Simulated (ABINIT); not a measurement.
Two runs on BP (F-43m).

```cif
data_structure
_symmetry_space_group_name_H-M 'P 1'
_symmetry_Int_Tables_number 1
_cell_length_a 3.2089
_cell_length_b 3.2089
_cell_length_c 3.2089
_cell_angle_alpha 60.000
_cell_angle_beta 60.000
_cell_angle_gamma 60.000
_cell_volume 23.36
loop_
_atom_site_label
_atom_site_type_symbol
_atom_site_fract_x
_atom_site_fract_y
_atom_site_fract_z
_atom_site_occupancy
B1 B 0.00000 0.00000 0.00000 1
P2 P 0.25000 0.25000 0.25000 1
```

The cell and positions come from the Crystallography Open Database and are kept as given unless a step says otherwise.

The first (ABINIT, G0W0 on PBE, norm-conserving files, 6×6×6 mesh, 101 bands, screening to 228.6 eV, Godby-Needs plasmon pole) moved the gap on the mesh from 1.35 eV to 2.05 eV.

Question: What gap does the second give (ABINIT, G0W0 on PBE, norm-conserving files, 6×6×6 mesh, 101 bands, screening to 228.6 eV, von der Linden-Horsch plasmon pole)?

2.05 eV, that is +0.001 eV from the first. These two treatments agree here; that need not hold for other pole counts or grids.

In the G0W0 run levels were corrected at 2 k points alone, so a gap called «on the mesh» is the least over those, and an edge elsewhere would be missed.

A denser mesh or path gives a starting gap of 1.28 eV: the GW mesh misses a band edge, so its gaps are not the fundamental one.

Wall times in the study that this comes from, which may hold more runs than are used here (ABINIT, PBE, BP, 2 atoms, cutoff 34 Ha), all on 8 MPI ranks of Arm Neoverse V2, shared host:

| run | k-mesh | bands | screening cutoff | frequencies | runs | wall time |
| --- | --- | --- | --- | --- | --- | --- |
| SCF | 8×8×8 | – | – | – | 1 | 2.7 s |
| states at fixed density | 6×6×6 | 109 | – | – | 1 | 8 s |
| screening | 6×6×6 | 101 | 8.4 Ha | plasmon pole | 1 | 20 s |
| G0W0 self-energy | 6×6×6 | 101 | 8.4 Ha | plasmon pole | 2 | 3.4 to 5.3 s each |

Each time is that of one step. Some steps read the files of earlier runs, which need not all be listed here.

[Paths, hosts, dates, memory and timing lines, banners, echoed tables and standing remarks are left out of the program output.]

[Logs are printed without paths, hosts, clocks, repeated set-up lines and the standing remarks that a program may print on its own settings, such as how far it seeks lower states.]

[Runs of the session that timed out or met a known fault of the program may be left out.]

[Hosts, paths, dates, database ids (printed as entryN), source tags and the programs' standing remarks are cut or masked in the printed files.]

[G0W0 gaps are taken among the corrected bands and points alone; a level outside them can change the order at an edge.]

[Where the unnamed code stands beside ABINIT at settings called matched, ABINIT's density can come from a denser mesh and the files from another edition; pairs whose starting gaps differed by over 0.03 eV were left out, so agreement reads better than it is.]
